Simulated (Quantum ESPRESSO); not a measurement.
# Monolayer GeS, strain +5 %: surface electronic structure, part 2 of 6

How far below the vacuum do the levels of monolayer GeS, strain +5 % lie, and where along the normal do they sit?

Quantum ESPRESSO 7.5; DFT, PBEsol, plane waves, ultrasoft GBRV pseudopotentials, scalar-relativistic.

So far: The starting structure; Projected DOS and spectra.

## Step 3: Relaxing the atoms

System of this step: GeS. The cell holds 4 atoms: 2 Ge and 2 S. Cell: a = 3.828 Å, b = 4.514 Å, c = 17.681 Å, α = 90.0°, β = 90.0°, γ = 90.0°. It derives from GeS. How the cell was made: sheets cut from a layered crystal; 1 sheet; biaxial strain (%): 5. Regions: L1, 2 atoms (1 S and 1 Ge); L2, 2 atoms (1 Ge and 1 S). Vacuum lies along c.

The cut or typed positions aren't at rest, and spectra shift with geometry, so the relaxation comes first. A dispersion term is on.

The input, relax.in:

```
&control
  calculation = 'relax'
  prefix = 'pes'
  outdir = './tmp'
  pseudo_dir = './pp'
  tprnfor = .true.
  nstep = 45
  forc_conv_thr = 0.00117
/
&system
  ibrav = 0
  nat = 4
  ntyp = 2
  ecutwfc = 40.0
  ecutrho = 200.0
  occupations = 'smearing'
  nbnd = 28
  smearing = 'fd'
  degauss = 0.00147
  vdw_corr = 'dft-d3'
  dftd3_version = 4
/
&electrons
  conv_thr = 2.4e-08
  mixing_beta = 0.3
  electron_maxstep = 120
  mixing_mode = 'local-TF'
/
&ions
/
ATOMIC_SPECIES
Ge 72.6300 ge_pbesol_v1.4.uspp.F.UPF
S 32.0600 s_pbesol_v1.4.uspp.F.UPF
CELL_PARAMETERS angstrom
 3.828300000 0.000000000 0.000000000
 0.000000000 4.513950000 0.000000000
 0.000000000 0.000000000 17.681039800
ATOMIC_POSITIONS crystal
Ge 0.750000000 0.627700000 0.575816802
S 0.250000000 0.997700000 0.558981797
S 0.750000000 0.497700000 0.441018203
Ge 0.250000000 0.127700000 0.424183198
K_POINTS automatic
6 6 1 0 0 0
```

On the command line:

```console
OMP_NUM_THREADS=1 mpirun -n 4 pw.x -nk 4 -in relax.in > relax.out
```

What it wrote:

```text
[banner, memory and clock lines left out]
Program PWSCF v.7.5 starts

          URL

     Message from routine setup:
     using ibrav=0 with symmetry is DISCOURAGED, use correct ibrav instead

     G-vector sticks info

     bravais-lattice index     =            0
     lattice parameter (alat)  =       7.2344  a.u.
     unit-cell volume          =    2061.8977 (a.u.)^3
     number of atoms/cell      =            4
     number of atomic types    =            2
     number of electrons       =        40.00
     number of Kohn-Sham states=           28
     kinetic-energy cutoff     =      40.0000  Ry
     charge density cutoff     =     200.0000  Ry
     scf convergence threshold =      2.4E-08
     mixing beta               =       0.3000
     number of iterations used =            8  local-TF  mixing
     energy convergence thresh.=      1.0E-04
     force convergence thresh. =      1.2E-03
     Exchange-correlation= SLA  PW   PSX  PSC
                           (   1   4  10   8   0   0   0)
     nstep                     =           45

     celldm(1)=   7.234439  celldm(2)=   0.000000  celldm(3)=   0.000000
     celldm(4)=   0.000000  celldm(5)=   0.000000  celldm(6)=   0.000000

     crystal axes: (cart. coord. in units of alat)
               a(1) = (   1.000000   0.000000   0.000000 )
               a(2) = (   0.000000   1.179100   0.000000 )
               a(3) = (   0.000000   0.000000   4.618509 )

     reciprocal axes: (cart. coord. in units 2 pi/alat)
               b(1) = (  1.000000  0.000000  0.000000 )
               b(2) = (  0.000000  0.848104  0.000000 )
               b(3) = (  0.000000  0.000000  0.216520 )

     PseudoPot. # 1 for Ge read from file:
     ./pp/ge_pbesol_v1.4.uspp.F.UPF
     Pseudo is Ultrasoft + core correction, Zval = 14.0
     Generated by new atomic code, or converted to UPF format
     Using radial grid of  873 points,  6 beta functions with:
                l(1) =   0
                l(2) =   0
                l(3) =   1
                l(4) =   1
                l(5) =   2
                l(6) =   2
     Q(r) pseudized with  8 coefficients,  rinner =    1.400   1.400   1.400
                                                       1.400   1.400

     PseudoPot. # 2 for S  read from file:
     ./pp/s_pbesol_v1.4.uspp.F.UPF
     Pseudo is Ultrasoft + core correction, Zval =  6.0
     Generated by new atomic code, or converted to UPF format
     Using radial grid of  907 points,  6 beta functions with:
                l(1) =   0
                l(2) =   0
                l(3) =   1
                l(4) =   1
                l(5) =   2
                l(6) =   2
     Q(r) pseudized with  8 coefficients,  rinner =    1.300   1.300   1.300
                                                       1.300   1.300

     atomic species   valence    mass     pseudopotential
     Ge               14.00    72.63000     Ge( 1.00)
     S                 6.00    32.06000     S ( 1.00)

      4 Sym. Ops. (no inversion) found ( 3 have fractional translation)

   Cartesian axes

     site n.     atom                  positions (alat units)
         1        Ge     tau(   1) = (   0.7500000   0.7401213   2.6594154  )
         2        S      tau(   2) = (   0.2500000   1.1763885   2.5816627  )
         3        S      tau(   3) = (   0.7500000   0.5868383   2.0368467  )
         4        Ge     tau(   4) = (   0.2500000   0.1505711   1.9590941  )

     DFT-D3 Dispersion Correction (3-body terms):
       Reference C6 values for interpolation:

         atom   Coordination number   C6
         S          0.000           268.01
         S          0.995           261.99
         S          1.990           251.62
         Ge         0.000           727.09
         Ge         0.943           633.70
         Ge         1.945           573.31
         Ge         2.919           459.90
         Ge         3.897           360.58

       Values used:

         atom   Coordination number  R0_AB[au]  C6      C8
         Ge         2.789            3.649    465.24  42849.69
         S          2.785            3.128    251.62  12327.27
         S          2.785            3.128    251.62  12327.27
         Ge         2.789            3.649    465.24  42849.69

         Molecular C6 ( Ry / a.u.^6 ) =      5583.35

     number of k points=    16  Fermi-Dirac smearing, width (Ry)=  0.0015
                       cart. coord. in units 2pi/alat
        k(    1) = (   0.0000000   0.0000000   0.0000000), wk =   0.0555556
        k(    2) = (   0.0000000   0.1413507   0.0000000), wk =   0.1111111
        k(    3) = (   0.0000000   0.2827014   0.0000000), wk =   0.1111111
        k(    4) = (   0.0000000  -0.4240521   0.0000000), wk =   0.0555556
        k(    5) = (   0.1666667   0.0000000   0.0000000), wk =   0.1111111
        k(    6) = (   0.1666667   0.1413507   0.0000000), wk =   0.2222222
        k(    7) = (   0.1666667   0.2827014   0.0000000), wk =   0.2222222
        k(    8) = (   0.1666667  -0.4240521   0.0000000), wk =   0.1111111
        k(    9) = (   0.3333333   0.0000000   0.0000000), wk =   0.1111111
        k(   10) = (   0.3333333   0.1413507   0.0000000), wk =   0.2222222
        k(   11) = (   0.3333333   0.2827014   0.0000000), wk =   0.2222222
        k(   12) = (   0.3333333  -0.4240521   0.0000000), wk =   0.1111111
        k(   13) = (  -0.5000000   0.0000000   0.0000000), wk =   0.0555556
        k(   14) = (  -0.5000000   0.1413507   0.0000000), wk =   0.1111111
        k(   15) = (  -0.5000000   0.2827014   0.0000000), wk =   0.1111111
        k(   16) = (  -0.5000000  -0.4240521   0.0000000), wk =   0.0555556

     Dense  grid:    98489 G-vectors     FFT dimensions: (  36,  40, 160)

     Smooth grid:    70545 G-vectors     FFT dimensions: (  30,  36, 135)

     Initial potential from superposition of free atoms

     starting charge      39.9983, renormalised to      40.0000

     negative rho (up, down):  2.522E-04 0.000E+00
     Starting wfcs are   26 randomized atomic wfcs +    2 random wfcs

     per-process dynamical memory:    87.2 Mb

     Self-consistent Calculation

     iteration #  1     ecut=    40.00 Ry     beta= 0.30
     Davidson diagonalization with overlap
     ethr =  1.00E-02,  avg # of iterations =  5.9

     Threshold (ethr) on eigenvalues was too large:
     Diagonalizing with lowered threshold

     Davidson diagonalization with overlap
     ethr =  4.02E-04,  avg # of iterations =  3.4

     negative rho (up, down):  6.640E-07 0.000E+00

     total energy              =    -474.50954437 Ry
     estimated scf accuracy    <       0.15774791 Ry

[...]
energy             old  =    -474.4983427053 Ry
     energy             new  =    -474.4983771110 Ry

     CASE: energy            _new < energy            _old

     new trust radius        =       0.0137468851 bohr
     new conv_thr            =       0.0000000002 Ry

ATOMIC_POSITIONS (crystal)
Ge               0.7500000000        0.6364844551        0.5707006462
S                0.2500000000        0.9889155449        0.5584411302
S                0.7500000000        0.4889155449        0.4415588698
Ge               0.2500000000        0.1364844551        0.4292993538

     XML data file
     NEW-OLD atomic charge density approx. for the potential

[...]
per-process dynamical memory:    91.6 Mb

     Self-consistent Calculation

[...]
Threshold (ethr) on eigenvalues was too large:
     Diagonalizing with lowered threshold

[...]
End of self-consistent calculation

[...]
k = 0.0000-0.4241 0.0000 (  8822 PWs)   bands (ev):

[...]
k = 0.1667-0.4241 0.0000 (  8790 PWs)   bands (ev):

[...]
k = 0.3333 0.1414 0.0000 (  8826 PWs)   bands (ev):

[...]
k = 0.3333 0.2827 0.0000 (  8797 PWs)   bands (ev):

[...]
k = 0.3333-0.4241 0.0000 (  8790 PWs)   bands (ev):

[...]
k =-0.5000 0.0000 0.0000 (  8810 PWs)   bands (ev):

[...]
k =-0.5000 0.1414 0.0000 (  8826 PWs)   bands (ev):

[...]
k =-0.5000 0.2827 0.0000 (  8824 PWs)   bands (ev):

[...]
k =-0.5000-0.4241 0.0000 (  8808 PWs)   bands (ev):

[...]
4.2733   4.2733   5.1342   5.1342

     the Fermi energy is    -0.5801 ev

!    total energy              =    -474.49841152 Ry
[...]
smearing contrib. (-TS)   =      -0.00000000 Ry
     internal energy E=F+TS    =    -474.49841152 Ry

     The total energy is F=E-TS. E is the sum of the following terms:
     one-electron contribution =   -1314.14742301 Ry
     hartree contribution      =     675.52952344 Ry
     xc contribution           =    -131.66862364 Ry
     ewald contribution        =     295.83270605 Ry
     DFT-D3 Dispersion         =      -0.04459436 Ry

     convergence has been achieved in   9 iterations

[...]
Forces acting on atoms (cartesian axes, Ry/au):

     atom    1 type  1   force =    -0.00000000   -0.00119159   -0.00158424
     atom    2 type  2   force =     0.00000000    0.00119159   -0.00017893
     atom    3 type  2   force =     0.00000000    0.00119159    0.00017893
     atom    4 type  1   force =     0.00000000   -0.00119159    0.00158424

     Total force =     0.003281     Total SCF correction =     0.000045
     Energy error            =      3.4E-05 Ry
     Gradient error          =      1.6E-03 Ry/Bohr

     number of scf cycles    =  10
     number of bfgs steps    =   9

     energy             old  =    -474.4983771110 Ry
     energy             new  =    -474.4984115225 Ry

     CASE: energy            _new < energy            _old

     new trust radius        =       0.0136018009 bohr
     new conv_thr            =       0.0000000002 Ry

ATOMIC_POSITIONS (crystal)
Ge               0.7500000000        0.6362837427        0.5704160317
S                0.2500000000        0.9891162573        0.5588449817
S                0.7500000000        0.4891162573        0.4411550183
Ge               0.2500000000        0.1362837427        0.4295839683

     XML data file
     NEW-OLD atomic charge density approx. for the potential

[...]
per-process dynamical memory:    91.6 Mb

     Self-consistent Calculation

[...]
Threshold (ethr) on eigenvalues was too large:
     Diagonalizing with lowered threshold

[...]
total energy              =    -474.49843547 Ry
     estimated scf accuracy    <       0.00001040 Ry

     iteration #  2     ecut=    40.00 Ry     beta= 0.30
     Davidson diagonalization with overlap
     ethr =  2.60E-08,  avg # of iterations =  1.0

     negative rho (up, down):  9.868E-05 0.000E+00

     total energy              =    -474.49843366 Ry
     estimated scf accuracy    <       0.00000635 Ry

     iteration #  3     ecut=    40.00 Ry     beta= 0.30
     Davidson diagonalization with overlap
     ethr =  1.59E-08,  avg # of iterations =  2.0

     negative rho (up, down):  9.019E-05 0.000E+00

     total energy              =    -474.49843426 Ry
     estimated scf accuracy    <       0.00000012 Ry

     iteration #  4     ecut=    40.00 Ry     beta= 0.30
     Davidson diagonalization with overlap
     ethr =  3.02E-10,  avg # of iterations =  4.0

     negative rho (up, down):  8.465E-05 0.000E+00

     total energy              =    -474.49843427 Ry
     estimated scf accuracy    <       0.00000006 Ry

     iteration #  5     ecut=    40.00 Ry     beta= 0.30
     Davidson diagonalization with overlap
     ethr =  1.45E-10,  avg # of iterations =  2.0

     negative rho (up, down):  8.289E-05 0.000E+00

     total energy              =    -474.49843427 Ry
     estimated scf accuracy    <       0.00000002 Ry

     iteration #  6     ecut=    40.00 Ry     beta= 0.30
     Davidson diagonalization with overlap
     ethr =  3.77E-11,  avg # of iterations =  1.5

     negative rho (up, down):  7.713E-05 0.000E+00

     total energy              =    -474.49843428 Ry
     estimated scf accuracy    <          7.5E-09 Ry

     iteration #  7     ecut=    40.00 Ry     beta= 0.30
     Davidson diagonalization with overlap
     ethr =  1.87E-11,  avg # of iterations =  2.0

     negative rho (up, down):  7.445E-05 0.000E+00

     total energy              =    -474.49843428 Ry
     estimated scf accuracy    <          1.3E-09 Ry

     iteration #  8     ecut=    40.00 Ry     beta= 0.30
     Davidson diagonalization with overlap
     ethr =  3.23E-12,  avg # of iterations =  2.0

     negative rho (up, down):  7.065E-05 0.000E+00

     total energy              =    -474.49843428 Ry
     estimated scf accuracy    <          8.0E-10 Ry

     iteration #  9     ecut=    40.00 Ry     beta= 0.30
     Davidson diagonalization with overlap
     ethr =  2.00E-12,  avg # of iterations =  2.0

     negative rho (up, down):  6.843E-05 0.000E+00

     End of self-consistent calculation

          k = 0.0000 0.0000 0.0000 (  8857 PWs)   bands (ev):

[...]
2.7601   3.4517   3.6208   4.0537

          k = 0.0000 0.1414 0.0000 (  8823 PWs)   bands (ev):

[...]
2.9301   3.4681   3.6520   3.6874

          k = 0.0000 0.2827 0.0000 (  8799 PWs)   bands (ev):

[...]
2.4614   2.9925   3.7640   4.2289

          k = 0.0000-0.4241 0.0000 (  8822 PWs)   bands (ev):

[...]
2.1545   2.1545   4.5774   4.5774

          k = 0.1667 0.0000 0.0000 (  8825 PWs)   bands (ev):

[...]
-4.8162  -3.7791  -2.8429  -2.0580   0.5077   0.8453   1.3710   1.6569
     3.0168   3.2423   3.7104   3.7952

          k = 0.1667 0.1414 0.0000 (  8828 PWs)   bands (ev):

   -26.0064 -26.0055 -26.0002 -25.9978 -25.9749 -25.9677 -25.9562 -25.9527
   -25.9469 -25.9432 -15.3842 -13.9740  -9.7250  -7.7306  -5.6961  -5.4536
    -4.1803  -4.0546  -2.6535  -2.2685   0.7428   0.7498   1.2126   1.8448
     2.8031   3.1167   3.7812   3.8597

          k = 0.1667 0.2827 0.0000 (  8812 PWs)   bands (ev):

   -26.0062 -26.0056 -26.0000 -25.9984 -25.9731 -25.9690 -25.9554 -25.9533
   -25.9461 -25.9440 -15.0775 -14.2400  -9.5985  -8.4889  -5.6983  -5.0491
    -4.4382  -3.7116  -2.5363  -2.4944   0.6943   0.9993   1.3503   1.7495
     2.7346   2.9442   4.0236   4.3015

          k = 0.1667-0.4241 0.0000 (  8790 PWs)   bands (ev):

   -26.0059 -26.0059 -25.9992 -25.9992 -25.9710 -25.9710 -25.9543 -25.9543
   -25.9450
```

Run time: 4.1 min. Hardware: 4 MPI ranks of Arm Neoverse V2, shared host.

The steps of the relaxation:

```csv
step,energy less that of the first step (eV),largest force (eV/Å)
1,0.0000,0.8194
2,-0.0335,0.6796
3,-0.0627,0.5237
4,-0.0910,0.2746
5,-0.1003,0.0876
6,-0.1006,0.0724
7,-0.1009,0.0593
8,-0.1013,0.0439
9,-0.1018,0.0411
10,-0.1023,0.0510
11,-0.1026,0.0531
12,-0.1028,0.0449
13,-0.1031,0.0308
```

The atoms that moved most (Å):

```csv
atom,dx,dy,dz,length
Ge4,0.000,0.035,0.105,0.110
Ge1,0.000,0.035,-0.105,0.110
S2,0.000,-0.035,0.006,0.035
S3,0.000,-0.035,-0.006,0.035
```

The relaxed structure:

```cif
data_structure
_symmetry_space_group_name_H-M 'P 1'
_symmetry_Int_Tables_number 1
_cell_length_a 3.8283
_cell_length_b 4.5139
_cell_length_c 17.6810
_cell_angle_alpha 90.000
_cell_angle_beta 90.000
_cell_angle_gamma 90.000
_cell_volume 305.54
loop_
_atom_site_label
_atom_site_type_symbol
_atom_site_fract_x
_atom_site_fract_y
_atom_site_fract_z
_atom_site_occupancy
Ge1 Ge 0.75000 0.63540 0.56989 1
S2 S 0.25000 0.99000 0.55931 1
S3 S 0.75000 0.49000 0.44069 1
Ge4 Ge 0.25000 0.13540 0.43011 1
```

Numbers from this step:

```
free energy       : -6455.8806 eV
Fermi energy      : -0.6436 eV
gap on the k-mesh : 1.771 eV
```

The relaxation ends 26 meV an atom lower, with a largest force of 0.031 eV/Å.

[end of part 2 of 6]

[Logs are printed without paths, hosts, clocks, repeated set-up lines and the standing remarks that a program may print on its own settings, such as how far it seeks lower states.]

[Hosts, paths, dates, database ids (printed as entryN), source tags and the programs' standing remarks are cut or masked in the printed files.]

[Maps of the electrostatic potential energy from the unnamed code leave out the sawtooth potential of an applied field or a dipole correction, so their vacuum need not be flat; work functions include it.]
